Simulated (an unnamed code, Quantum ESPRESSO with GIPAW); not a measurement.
# C_Q, η_Q and the second-order shift of 11B in SrAl2B2O7

A plane-wave PAW calculation (PBEsol, the unnamed code) gives this electric field gradient, in 10²¹ V/m² and Cartesian axes, at one B site of SrAl2B2O7 (atom 11; BO3; site symmetry 3):

```
     -1.2248        0.0000        0.0000
      0.0000       -1.2248        0.0000
      0.0000        0.0000        2.4496
```

11B has spin 3/2, Q = 0.04059 barn and |γ|/2π = 13.6630 MHz/T. The cell is the R32 form of a database entry, static and at 0 K. 

**Task.** Find C_Q, η_Q and ν_Q, and the shift and width of the central transition under fast MAS at 14.1 T and 18.8 T.

1. The tensor is symmetric and traceless. Its eigenvalues, ordered by size, are V_xx = -1.2248, V_yy = -1.2248 and V_zz = 2.4496.

2. η_Q = (V_xx − V_yy)/V_zz = 0.000.

3. C_Q = eQV_zz/h. One unit of 10²¹ V/m² with one barn gives 24.18 MHz, so C_Q = 24.18 × 0.04059 × 2.4496 = 2.404 MHz. A spectrum shows its size, not its sign.

4. ν_Q = 3C_Q/[2I(2I−1)] = 1.202 MHz in size, and P_Q = |C_Q|√(1 + η²/3) = 2.404 MHz.

5. The resonances lie at ν0 = 192.65 and 256.86 MHz, so ν_Q/ν0 is 0.006 at most and second order holds. The centre of gravity moves by δ_Q = −(3/40)(P_Q/ν0)² F × 10⁶ ppm, with F = [I(I+1) − 3/4]/[I²(2I−1)²] = 0.3333: -3.89 ppm at 14.1 T and -2.19 ppm at 18.8 T.

6. Summing the second-order term over orientations gives a full width of 8.34 ppm (1.6 kHz) and 4.69 ppm (1.2 kHz). In ppm both fall as 1/B²: (14.1/18.8)² = 0.562. The spinning rate must pass the static width for this shape to show cleanly.

The run (unnamed code, SCF and fields at the nuclei, PBEsol, SrAl2B2O7, 12 atoms, k-mesh 4×4×4, cutoff 420 eV) took 2.6 s on 4 threads of Arm Neoverse V2, shared host.

[Banner, clock, file and message-heading lines were taken out of the pw.x and gipaw.x logs.]

[Logs are printed without paths, hosts, clocks, repeated set-up lines and the standing remarks that a program may print on its own settings, such as how far it seeks lower states.]

[Hosts, paths, dates, database ids (printed as entryN), source tags and the programs' standing remarks are cut or masked in the printed files.]

[This study's Quantum ESPRESSO runs used a patched development version (8.0dev).]
